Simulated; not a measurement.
## CdS (Greenockite, P6_3mc): ε0 across the axis, mean against k divisions along a1, fitted and tested on a withheld row

The database entry behind the starting cell differs from later determinations by our own check (about 0.35 % long), so it need not match the best structure at ambient conditions.

System: CdS (Greenockite, P6_3mc), 2 S and 2 Cd in the cell. Cell as run: a = 4.074, b = 4.074, c = 6.639 Å, angles 90.0, 90.0, 120.0°, 4 atoms. From the study “CdS (Greenockite, P6_3mc): the dielectric response against the k mesh”.

Method: DFT LDA, scalar-relativistic, plane waves, PAW; PAW set soft_1. Settings shared by all rows: cutoff 420 eV. The highest mode without the field stays within 1 cm⁻¹ of its last value from 4 divisions on. The PAW files were made for PBE; the program adapts parts of them to the functional of the run, but their partial waves stay those of PBE, an approximation that was not tested in this session. Only the zone centre was solved, so an instability at another wavevector cannot show here.

One cell throughout; the field response is solved on the k mesh of the run itself. The axis is the Cartesian z axis of the cell.

The table, with one value held back:

| k divisions along a1 | ε0 across the axis, mean |
| --- | --- |
| 4 | 8.8623 |
| 6 | 9.1113 |
| 8 | 9.2049 |
| 10 | ? |
| 12 | 9.2706 |
| 14 | 9.2763 |
| 16 | 9.2800 |

Q: Choose a law, fit it, and give the withheld ε0 across the axis, mean (k divisions along a1 = 10).

**Law.** In an insulator the error of a k mesh falls about exponentially with the number of divisions N, so ε0 is a straight line in u = exp(−N/N₀); trying N₀ in steps of 0.1 on the rows given, the residuals are least at N₀ = 2.5. Only rows from 6 divisions up are used. In symbols, ε0 = c0 + c1 u.

**Fit.** Least squares on 5 rows: the means are 0.0290138 for u and 9.22862 for the value; the sums about the means are Sxx = 0.00576644 and Sxy = -0.0110027. So c1 = Sxy/Sxx = -1.90806 and c0 = 9.22862 − c1 × 0.0290138 = 9.28398.

| k divisions along a1 | computed | fit | computed − fit |
| --- | --- | --- | --- |
| 6 | 9.1113 | 9.11088 | 0.00042 |
| 8 | 9.2049 | 9.20620 | -0.00130 |
| 12 | 9.2706 | 9.26828 | 0.00232 |
| 14 | 9.2763 | 9.27692 | -0.00062 |
| 16 | 9.2800 | 9.28081 | -0.00081 |

The intercept, 9.284, is this law's estimate for an infinitely dense mesh; one exponential need not hold in the tail.

**Prediction.** At k divisions along a1 = 10 the law predicts 9.24903. The computed value is 9.2628, 0.01377 above the prediction (0.1 % of it). The row lies between fitted rows, so this is an interpolation. The miss is 11 times the rms residual of the fit, 0.00129.

So the prediction fails: the law follows the fitted rows but not this one.

Measured cost of this study's runs, whether or not they are used above (LDA, CdS, 4 atoms, cutoff 420 eV), all on 8 threads of Arm Neoverse N1, shared host:

| run | k-mesh | runs | wall time |
| --- | --- | --- | --- |
| cell relaxation | 9×9×4 | 2 | 5.6 to 13 s each |
| DFPT phonons | 4×4×2 | 1 | 12 s |
| DFPT phonons | 6×6×3 | 1 | 26 s |
| DFPT phonons | 8×8×4 | 1 | 55 s |
| DFPT phonons | 10×10×4 | 1 | 82 s |
| DFPT phonons | 12×12×5 | 1 | 2.4 min |
| DFPT phonons | 14×14×6 | 1 | 3.8 min |
| DFPT phonons | 16×16×7 | 1 | 5.7 min |

[Hosts, paths, dates, database ids (printed as entryN), source tags and the programs' standing remarks are cut or masked in the printed files.]
